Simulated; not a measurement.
# ZnO (P6_3mc): the host for defect calculations

Aim: the runs on the perfect crystal ZnO (P6_3mc) that a defect calculation needs first.

Main program and level: unnamed code; plane-wave PAW DFT, r2SCAN; relaxation of the host's cell and atoms, in the first sound run; inputs show where later runs differ.

## (1) Starting point

It takes space group P6_3mc (No. 186, hexagonal). Conventional cell: a = 3.230 Å, b = 3.230 Å, c = 5.215 Å, α = 90.00°, β = 90.00°, γ = 120.00°. Nearest to Zn lie 4 O at 1.97 to 1.98 Å. Nearest to O lie 4 Zn at 1.97 to 1.98 Å. Farther neighbours and most contacts between anions are not listed.

## (2) Host cell relaxation

Lattice and positions are set free, within the symmetry that the program keeps.

Contents of cell/input.yaml:

```yaml
crystal:
  lattice:
    - [3.2299241, 0.0, 0.0]
    - [-1.614962, 2.7971963, 0.0]
    - [0.0, 0.0, 5.2145189]
  atoms:
    - { symbol: Zn, position: [0.66666667, 0.33333333, 0.4985413] }
    - { symbol: Zn, position: [0.33333333, 0.66666667, 0.9985413] }
    - { symbol: O, position: [0.33333333, 0.66666667, 0.3774587] }
    - { symbol: O, position: [0.66666667, 0.33333333, 0.8774587] }
basis:
  ecutwfc: 500
  xc_grid: 2
hamiltonian:
  xc: r2scan
kpoints:
  mp_grid: { grid: [10, 10, 6] }
scf:
  occupations: { method: fixed }
  max_iter: 100
relax:
  f_tol: 0.005
  max_steps: 60
  cell: {}
output:
  forces: true
  stress: true
checkpoint:
  write: "../cell.run"
  compress: false
  write_wavefunctions: false
  write_every: 100000
```

The run is started by

```bash
> dft run input.yaml --threads 4 --pin off --max-ram 14131MiB --backend cpu --events-out ev --progress --plain --runs-dir out
```

Numbers of over 12 decimals in the logs are rounded to 6 here.

Output:

```text
[... repeated set-up lines and file paths are left out, and long positions are rounded to six places ...]
Engine: dft, aarch64-unknown-linux-gnu
Pseudopotentials: kind: paw
Pseudopotential: Zn, paw, valence charge 12, recommended cutoff 500 eV (meta_gga), Zn.paw
Pseudopotential: O, paw, valence charge 6, recommended cutoff 500 eV (meta_gga), O.paw
Functional definition: r2SCAN
  parameter k0 = 0.174
  parameter k1 = 0.065
  parameter a1 = 4.9479
  exchange = r2scan_x(k0 = k0, k1 = k1, a1 = a1)
  correlation = r2scan_c
Crystal: 4 atoms, lattice volume = 47.112 Å³
Basis set: ecut = 500 eV, 1165 PW (Γ), exchange–correlation on 48×48×80 points (8 copies of the dense FFT grid, shifted against one another)
Bands: 22, of which v1, the nominal top of the filled ones, is band 18 counted from 1 (17 counted from 0)
Symmetry: 12 space group operations
Space group: P63mc (ITA 186), of the structure as read, at distance tolerance 3.6e-5 Å
k-points: 56 of 600 (time reversal used)
Non-local potential: Zn, projectors of the file, l = 0: 2, l = 1: 2, l = 2: 3, l = 3: 1
Non-local potential: O, projectors of the file, l = 0: 2, l = 1: 2, l = 2: 1
PAW form: soft (Blöchl's): semilocal exchange-correlation on the pseudo side does not see the compensation charge
PAW frozen core: Zn, regenerated for the run's functional (the file was generated under x = pbe(κ = 0.804, μ = 0.219515), c = pbe(β = 0.066725))
PAW frozen core: O, regenerated for the run's functional (the file was generated under x = pbe(κ = 0.804, μ = 0.219515), c = pbe(β = 0.066725))
PAW one-centre angular grid: Zn, 590 points (default); XC on 261 of its mesh's 2673 points in the sphere
PAW one-centre angular grid: O, 302 points (default); XC on 160 Gauss nodes
Initial density: superposition of atomic densities (neutral atoms: chi_scale 0, normalization atom), corrected by the library's trained network
Initial wavefunctions: pseudopotential atomic-orbital guess
Functional: x = r2scan, c = r2scan; τ floored in thin density (d = 2e-4 eV/Å³)
SCF iter   1: F=—  HF=-7789.830383 eV  |F-HF|=—  |Δ(HF+E_count)|=         —  Δρ=2.03e-2  dr2=9.45e-2  dr2_τ=1.01e-1  ethr=1.77e-3  ⟨swp⟩=5.0  Hψ=4833  notcnv=0  defer=104
preconditioner: auto → Resta (q_TF=auto, 2.609 Å⁻¹)  ε∞=6.6  [insulator: Δε(μ)=1.382 eV  Ē_g=13.738 eV  n_scr=22 (ndim 8)  ℏωp=32.5 eV  f_vac=0.033  ε∞_Penn≈6.6]
SCF iter   2: F=—  HF=-7789.855407 eV  |F-HF|=—  |Δ(HF+E_count)|=   2.50e-2  Δρ=4.96e-3  dr2=9.43e-3  dr2_τ=6.75e-4  ethr=2.62e-4  ⟨swp⟩=2.2  Hψ=2712  notcnv=0  defer=104
SCF iter   3: F=—  HF=-7789.852804 eV  |F-HF|=—  |Δ(HF+E_count)|=   2.60e-3  Δρ=4.78e-3  dr2=5.40e-3  dr2_τ=2.13e-4  ethr=2.62e-5  ⟨swp⟩=2.0  Hψ=2240  notcnv=0  defer=112
SCF iter   4: F=—  HF=-7789.851613 eV  |F-HF|=—  |Δ(HF+E_count)|=   1.19e-3  Δρ=5.57e-4  dr2=1.15e-4  dr2_τ=2.65e-5  ethr=1.50e-5  ⟨swp⟩=3.0  Hψ=2217  notcnv=0  defer=112
SCF iter   5: F=—  HF=-7789.851691 eV  |F-HF|=—  |Δ(HF+E_count)|=   7.78e-5  Δρ=2.94e-4  dr2=2.39e-5  dr2_τ=2.00e-6  ethr=3.19e-7  ⟨swp⟩=2.3  Hψ=2112  notcnv=0  defer=48
SCF iter   6: F=—  HF=-7789.851712 eV  |F-HF|=—  |Δ(HF+E_count)|=   2.14e-5  Δρ=4.42e-5  dr2=9.92e-7  dr2_τ=1.48e-8  ethr=6.64e-8  ⟨swp⟩=2.0  Hψ=2003  notcnv=0
SCF iter   7: F=—  HF=-7789.851713 eV  |F-HF|=—  |Δ(HF+E_count)|=   7.14e-7  Δρ=1.59e-5  dr2=1.01e-7  dr2_τ=6.45e-9  ethr=2.76e-9  ⟨swp⟩=2.0  Hψ=2131  notcnv=0
SCF iter   8: F=-7789.851713 eV  HF=-7789.851713 eV  |F-HF|=3.16e-8  |Δ(HF+E_count)|=   2.40e-8  Δρ=9.75e-6  dr2=4.23e-8  dr2_τ=3.38e-9  ethr=2.78e-10  ⟨swp⟩=4.1  Hψ=4483  notcnv=0
SCF 1 converged in 8 iterations: F = -7789.851713 eV  dr2 = 4.23e-8
  greatest PAW one-centre occupation: 0.987 electrons in one spin orbital (limit 2), on the Zn atom at site 1 (counted from 0), in its partial waves of l = 2
relax step   1: F+E_penalty+E_count = -7789.85171307 eV  Δ(F+E_penalty+E_count) = +0.000e0 eV  max|allowed force component| = 4.730e-3 eV/Å  Δτ_max = 0.0000 Å  P = +0.400 GPa  Ω = 47.112 Å³  (8 SCF iters, dr2 threshold 1.00e-7 eV, accepted)
[... the SCF cycles and remarks between the steps are left out from here to the last step ...]
relax step   2: F+E_penalty+E_count = -7789.85182223 eV  Δ(F+E_penalty+E_count) = -1.092e-4 eV  max|allowed force component| = 5.895e-3 eV/Å  Δτ_max = 0.0005 Å  P = +0.193 GPa  Ω = 47.176 Å³  energy of the carried Pulay correction = -4.143e-5 eV  (4 SCF iters, dr2 threshold 4.00e-7 eV, accepted)
relax step   3: F+E_penalty+E_count = -7789.85183975 eV  Δ(F+E_penalty+E_count) = -1.751e-5 eV  max|allowed force component| = 4.964e-3 eV/Å  Δτ_max = 0.0008 Å  P = -0.008 GPa  Ω = 47.239 Å³  energy of the carried Pulay correction = -8.211e-5 eV  (5 SCF iters, dr2 threshold 1.18e-7 eV, accepted)
relax step   4: F+E_penalty+E_count = -7789.85191836 eV  Δ(F+E_penalty+E_count) = -7.862e-5 eV  max|allowed force component| = 5.037e-3 eV/Å  Δτ_max = 0.0000 Å  P = -0.008 GPa  Ω = 47.239 Å³  stress off target by 1.85e-2 GPa  SCF on the basis re-selected at this cell (its energy is not comparable with the rows above)  (6 SCF iters)
relax step   5: F+E_penalty+E_count = -7789.85192211 eV  Δ(F+E_penalty+E_count) = -3.751e-6 eV  max|allowed force component| = 5.330e-4 eV/Å  Δτ_max = 0.0004 Å  P = -0.008 GPa  Ω = 47.239 Å³  (5 SCF iters, dr2 threshold 1.59e-9 eV, accepted)
iter 1 solved again at ethr=1.66e-7 eV; its pass at ethr=3.10e-3 eV (dr2=5.96e-5 eV) is discarded
SCF iter   1: F=—  HF=-7789.851923 eV  |F-HF|=—  |Δ(HF+E_count)|=         —  Δρ=1.21e-6  dr2=5.82e-10  dr2_τ=5.80e-11  ethr=1.66e-7  ⟨swp⟩=3.0  Hψ=8255  notcnv=0  defer=108
eigensolver tolerance schedule: the retry pair's looser diagonalisation over-reported the residual by 102313.10 of it (diagonalisation noise at an unbounded share of the residual, at the tolerance the schedule requests for it); [...]
SCF iter   2: F=—  HF=-7789.851922 eV  |F-HF|=—  |Δ(HF+E_count)|=   5.35e-7  Δρ=6.04e-7  dr2=1.72e-10  dr2_τ=3.34e-11  ethr=1.62e-12  ⟨swp⟩=3.2  Hψ=2960  notcnv=0  defer=61
SCF iter   3: F=—  HF=-7789.851922 eV  |F-HF|=—  |Δ(HF+E_count)|=  3.64e-12  Δρ=3.04e-7  dr2=5.59e-11  dr2_τ=1.26e-12  ethr=1.00e-12  ⟨swp⟩=1.0  Hψ=1232  notcnv=0  defer=61
SCF iter   4: F=-7789.851922 eV  HF=-7789.851922 eV  |F-HF|=5.46e-12  |Δ(HF+E_count)|=  2.36e-11  Δρ=1.48e-7  dr2=8.17e-12  dr2_τ=3.21e-13  ethr=1.00e-12  ⟨swp⟩=4.1  Hψ=4456  notcnv=0
SCF 6 converged in 4 iterations: F = -7789.851922 eV  dr2 = 8.17e-12
relax step   6: F+E_penalty+E_count = -7789.85192211 eV  Δ(F+E_penalty+E_count) = -1.119e-10 eV  max|allowed force component| = 5.277e-4 eV/Å  Δτ_max = 0.0000 Å  P = -0.008 GPa  Ω = 47.239 Å³  stress off target by 3.93e-2 GPa  SCF on the basis re-selected at this cell (its energy is not comparable with the rows above)  (4 SCF iters)
basis re-selected at this cell: Δ(F+E_penalty+E_count) = -1.119e-10 eV, ΔP = +0.000 GPa vs the last step (what re-selecting the basis moved, of the pressure what is left beyond the Pulay correction that the steps carried, after the strain that the cell walked [...]
SCF converged after 4 iterations
Free energy (F): -7789.851922 eV
Harris-Foulkes:  -7789.851922 eV  (|F-HF|=5.46e-12)
Internal energy: -7789.851922 eV  (E = F + TS)
E sigma→0 (E₀):  -7789.851922 eV
Fermi energy:    6.968648 eV
--- Per-component energies (eV) ---
  E_band       = 49.635444
  E_kinetic    = 612.814181
  E_local      = -4005.949121  (includes V_loc(G=0)·N_el)
  E_nonlocal   = 1342.593349
  E_hartree    = 1653.183889
  E_xc         = -392.761487
  E_vxc        = -315.770716  (∫ρ·V_xc dr)
  E_paw        = -4029.064109  (= ΣΔE_a)
  E_vpaw       = -909.570941  (= ΣTr[D̂ρ^β])
  E_aug_tail   = 0.001863  (compensation charges beyond the density's cutoff)
  E_vtau       = 19.149215  (kinetic-family band-sum trace: ∫τ·v_τ [+ j·A + Jᵃ·Aᵃ] dr)
  E_ewald      = -2970.241368
  E_core_change = -0.429119  (= ΣΔE_core)
  E_smearing   = -0.000000  (= −TS)
  E_closure    = -0.000000  (closes the sum)
  Σ components = -7789.851922   (vs F -7789.851922, Δ=0.00e0)
--- Forces (eV/Å), atoms counted from 1 ---
  atom   1  Zn    -0.00000000    -0.00000000    -0.00230076
  atom   2  Zn    -0.00000000     0.00000000    -0.00230076
  atom   3  O     -0.00000000    -0.00000000    -0.00335619
  atom   4  O      0.00000000     0.00000000    -0.00335619
  max |Σ_I F_I| component: 1.13e-2 eV/Å
--- Stress (GPa, compression-positive) ---
        0.007089      -0.000000      -0.000000
       -0.000000       0.007089       0.000000
       -0.000000       0.000000      -0.039284
  P = ⅓ Tr σ = -0.0084 GPa (-0.084 kbar)
--- Relaxed structure (4 steps of the walk, 4 accepted, 2 SCFs on fresh bases) ---
  F+E_penalty+E_count = -7789.85192211 eV   max|allowed force component| = 5.277e-4 eV/Å   (the final SCF, on the basis selected at the relaxed cell)
  cell:  # Å, volume = 47.2392 Å³
    - [3.234883, -2.891183085729447e-8, 0]
    - [-1.617441, 2.801491, 0]
    - [1.127306413933322e-19, 0, 5.212606]
  atoms:
    - { symbol: Zn, position: [0.666667, 0.333333, 0.498218] }
    - { symbol: Zn, position: [0.333333, 0.666667, 0.998218] }
    - { symbol: O, position: [0.333333, 0.666667, 0.377782] }
    - { symbol: O, position: [0.666667, 0.333333, 0.877782] }
```

Elapsed: 13 s, on 4 threads of Arm Neoverse V2, shared host; peak memory 0.43 GiB; 51 s of CPU time.

Step by step:

| step | energy less that of the first step (eV) | largest force component (eV/Å) | pressure (GPa) | volume (Å³) |
| --- | --- | --- | --- | --- |
| 1 | 0.0000 | 0.0047 | 0.40 | 47.11 |
| 2 | -0.0001 | 0.0059 | 0.19 | 47.18 |
| 3 | -0.0001 | 0.0050 | -0.01 | 47.24 |
| 4 | -0.0002 | 0.0050 | -0.01 | 47.24 |
| 5 | -0.0002 | 0.0005 | -0.01 | 47.24 |
| 6* | -0.0002 | 0.0005 | -0.01 | 47.24 |

Relaxation steps marked * repeat the geometry before them on a plane-wave basis chosen anew for their cell, so energy and pressure can jump there. The log counts 2 steps on a newly chosen plane-wave basis, not all of them marked here; energy and pressure can jump at such steps.

The run keeps the 12 symmetry operations that it works with, so distortions that break them were not tested.

| conventional cell, symmetrised | before | after | change |
| --- | --- | --- | --- |
| a (Å) | 3.230 | 3.235 | +0.2 % |
| b (Å) | 3.230 | 3.235 | +0.2 % |
| c (Å) | 5.215 | 5.213 | -0.0 % |
| volume (Å³/atom) | 11.78 | 11.81 | +0.3 % |

The relaxed structure:

```xyz
4
Lattice="3.2349 0.0000 0.0000 -1.6174 2.8015 0.0000 0.0000 0.0000 5.2126" Properties=species:S:1:pos:R:3 pbc="T T T"
Zn    1.6174    0.9338    2.5970
Zn    0.0000    1.8677    5.2033
O     0.0000    1.8677    1.9692
O     1.6174    0.9338    4.5755
```

This step gave:

```
pressure : -0.008369 GPa
```

The cell grew by 0.3 % in volume.

## (3) Primitive cell on a dense mesh

A dense mesh gives the host's converged energy, against which the supercell's sampling is tested.

This step: plane-wave PAW DFT, r2SCAN; single point of the host's primitive cell on a dense mesh.

Contents of dense/input.yaml:

```yaml
crystal:
  lattice:
    - [3.2348826682, -2.89e-08, 0.0]
    - [-1.6174413091, 2.8014905834, 0.0]
    - [0.0, 0.0, 5.2126058915]
  atoms:
    - { symbol: Zn, position: [0.6666666667, 0.3333333333, 0.4982182149] }
    - { symbol: Zn, position: [0.3333333333, 0.6666666667, 0.9982182149] }
    - { symbol: O, position: [0.3333333333, 0.6666666667, 0.3777817851] }
    - { symbol: O, position: [0.6666666667, 0.3333333333, 0.8777817851] }
basis:
  ecutwfc: 500
  xc_grid: 2
hamiltonian:
  xc: r2scan
kpoints:
  mp_grid: { grid: [10, 10, 6] }
scf:
  occupations: { method: fermi_dirac, width: 0.01 }
  max_iter: 80
```

Output:

```text
[...]
Crystal: 4 atoms, lattice volume = 47.239 Å³
Basis set: ecut = 500 eV, 1165 PW (Γ), exchange–correlation on 48×48×80 points (8 copies of the dense FFT grid, shifted against one another)
Bands: 22, of which v1, the nominal top of the filled ones, is band 18 counted from 1 (17 counted from 0)
Symmetry: 12 space group operations
[...]
k-points: 56 of 600 (time reversal used)
[...]
SCF iter   1: F=—  HF=-7789.830996 eV  |F-HF|=—  |Δ(HF+E_count)|=         —  Δρ=2.03e-2  dr2=9.45e-2  dr2_τ=1.00e-1  ethr=1.77e-3  ⟨swp⟩=6.0  Hψ=5579  notcnv=0
[...]
SCF iter   8: F=-7789.851922 eV  HF=-7789.851922 eV  |F-HF|=3.56e-8  |Δ(HF+E_count)|=   2.37e-8  Δρ=1.03e-5  dr2=4.78e-8  dr2_τ=3.76e-9  ethr=2.78e-10  ⟨swp⟩=2.5  Hψ=2689  notcnv=0
SCF 1 converged in 8 iterations: F = -7789.851922 eV  dr2 = 4.78e-8
[...]
SCF converged after 8 iterations
Free energy (F): -7789.851922 eV
[...]
Internal energy: -7789.851922 eV  (E = F + TS)
E sigma→0 (E₀):  -7789.851922 eV
Fermi energy:    7.590707 eV
[...]
```

Elapsed: 2.6 s, on 4 threads; peak memory 0.39 GiB.

The column dr2 measures how far the density is from self-consistency, as an energy; F and HF (Harris–Foulkes) agree once it is small.

## (4) Self-consistent run

This step: plane-wave PAW DFT, r2SCAN; single point of the defect-free supercell, a test of its k-points.

System of this step: ZnO (P6_3mc). The cell holds 96 atoms: 48 Zn and 48 O. Cell: a = 11.206 Å, b = 11.206 Å, c = 10.425 Å, α = 90.0°, β = 90.0°, γ = 120.0°.

Contents of pristine.sampling/input.yaml:

```yaml
crystal:
  lattice:
    - [9.7046480547, 5.6029810511, 0.0]
    - [-9.7046479546, 5.6029812246, 0.0]
    - [0.0, 0.0, 10.425211783]
  atoms:
    - { symbol: Zn, position: [0.0, 0.1666666666, 0.2491091074] }
    - { symbol: Zn, position: [0.1666666666, 0.0, 0.2491091074] }
    - { symbol: Zn, position: [0.3333333334, 0.3333333333, 0.2491091074] }
    - { symbol: Zn, position: [0.0, 0.3333333334, 0.4991091074] }
    - { symbol: Zn, position: [0.1666666666, 0.1666666667, 0.4991091074] }
    - { symbol: Zn, position: [0.3333333334, 0.0, 0.4991091074] }
    - { symbol: O, position: [0.0, 0.3333333334, 0.1888908926] }
    - { symbol: O, position: [0.1666666666, 0.1666666667, 0.1888908926] }
    - { symbol: O, position: [0.3333333334, 0.0, 0.1888908926] }
    - { symbol: O, position: [0.0, 0.1666666666, 0.4388908926] }
    - { symbol: O, position: [0.1666666666, 0.0, 0.4388908926] }
    - { symbol: O, position: [0.3333333334, 0.3333333333, 0.4388908926] }
    - { symbol: Zn, position: [0.0, 0.1666666666, 0.7491091074] }
    - { symbol: Zn, position: [0.1666666666, 0.0, 0.7491091074] }
    - { symbol: Zn, position: [0.3333333334, 0.3333333333, 0.7491091074] }
    - { symbol: Zn, position: [0.0, 0.3333333334, 0.9991091074] }
    - { symbol: Zn, position: [0.1666666666, 0.1666666667, 0.9991091074] }
    - { symbol: Zn, position: [0.3333333334, 0.0, 0.9991091074] }
    - { symbol: O, position: [0.0, 0.3333333334, 0.6888908926] }
    - { symbol: O, position: [0.1666666666, 0.1666666667, 0.6888908926] }
    - { symbol: O, position: [0.3333333334, 0.0, 0.6888908926] }
    - { symbol: O, position: [0.0, 0.1666666666, 0.9388908926] }
    - { symbol: O, position: [0.1666666666, 0.0, 0.9388908926] }
    - { symbol: O, position: [0.3333333334, 0.3333333333, 0.9388908926] }
    - { symbol: Zn, position: [0.0, 0.6666666666, 0.2491091074] }
    - { symbol: Zn, position: [0.1666666666, 0.5, 0.2491091074] }
    - { symbol: Zn, position: [0.3333333334, 0.8333333333, 0.2491091074] }
    - { symbol: Zn, position: [0.0, 0.8333333333, 0.4991091074] }
    - { symbol: Zn, position: [0.1666666666, 0.6666666667, 0.4991091074] }
    - { symbol: Zn, position: [0.3333333334, 0.5, 0.4991091074] }
[... 60 atom lines left out ...]
    - { symbol: O, position: [0.5, 0.8333333333, 0.6888908926] }
    - { symbol: O, position: [0.6666666666, 0.6666666667, 0.6888908926] }
    - { symbol: O, position: [0.8333333333, 0.5, 0.6888908926] }
    - { symbol: O, position: [0.5, 0.6666666666, 0.9388908926] }
    - { symbol: O, position: [0.6666666666, 0.5, 0.9388908926] }
    - { symbol: O, position: [0.8333333333, 0.8333333333, 0.9388908926] }
basis:
  ecutwfc: 500
  xc_grid: 2
hamiltonian:
  xc: r2scan
kpoints:
  mp_grid: { grid: [1, 1, 1] }
scf:
  occupations: { method: fermi_dirac, width: 0.01 }
  max_iter: 80
```

Output:

```text
[...]
Crystal: 96 atoms, lattice volume = 1133.741 Å³
Basis set: ecut = 500 eV, 28701 PW (Γ), exchange–correlation on 180×180×160 points (8 copies of the dense FFT grid, shifted against one another)
Bands: 528, of which v1, the nominal top of the filled ones, is band 432 counted from 1 (431 counted from 0)
Symmetry: 288 space group operations
[...]
k-points: 1
[...]
SCF iter   1: F=—  HF=-186955.403156 eV  |F-HF|=—  |Δ(HF+E_count)|=         —  Δρ=2.06e-2  dr2=2.39e0  dr2_τ=2.47e0  ethr=1.77e-3  ⟨swp⟩=5.0  Hψ=1970  notcnv=0  defer=26
[...]
SCF iter   3: F=—  HF=-186955.887802 eV  |F-HF|=—  |Δ(HF+E_count)|=   6.24e-2  Δρ=4.93e-3  dr2=1.39e-1  dr2_τ=5.53e-3  ethr=2.86e-5  ⟨swp⟩=2.0  Hψ=834  notcnv=0  defer=59
automatic band count: iteration 3 solves 500 bands in place of 528: the levels show a gap, and the empty bands left out lie too high to hold charge; the band table lists the bands solved (type scf.n_extra_bands for more)
SCF iter   4: F=—  HF=-186955.857454 eV  |F-HF|=—  |Δ(HF+E_count)|=   3.03e-2  Δρ=6.00e-4  dr2=3.33e-3  dr2_τ=7.56e-4  ethr=1.61e-5  ⟨swp⟩=2.0  Hψ=805  notcnv=0  defer=59
[...]
SCF iter   8: F=-186955.860720 eV  HF=-186955.860721 eV  |F-HF|=2.69e-7  |Δ(HF+E_count)|=   6.47e-7  Δρ=6.22e-6  dr2=3.94e-7  dr2_τ=3.60e-8  ethr=1.16e-10  ⟨swp⟩=3.0  Hψ=1287  notcnv=0
SCF 1 converged in 8 iterations: F = -186955.860720 eV  dr2 = 3.94e-7
[...]
SCF converged after 8 iterations
Free energy (F): -186955.860720 eV
[...]
Internal energy: -186955.860720 eV  (E = F + TS)
E sigma→0 (E₀):  -186955.860720 eV
Fermi energy:    7.599722 eV
[...]
```

Run time: 19 s. Hardware: 4 threads; peak memory 2.5 GiB.

This step gave:

- energy over dense mesh: 0.006098 eV/atom

(Continued in part 2 of 3.)

[Logs are printed without paths, hosts, clocks, repeated set-up lines and the standing remarks that a program may print on its own settings, such as how far it seeks lower states.]

[Hosts, paths, dates, database ids (printed as entryN), source tags and the programs' standing remarks are cut or masked in the printed files.]

[Runs of the host that timed out are not shown.]

[For some hosts the program warned that the k-mesh of the response run may be too coarse for force constants and the static dielectric constant; such warnings are not always shown.]

[The program warned that the k-mesh of a response run behind this text may be too coarse: force constants, and the static dielectric constant and all else formed from them, are not shown converged.]
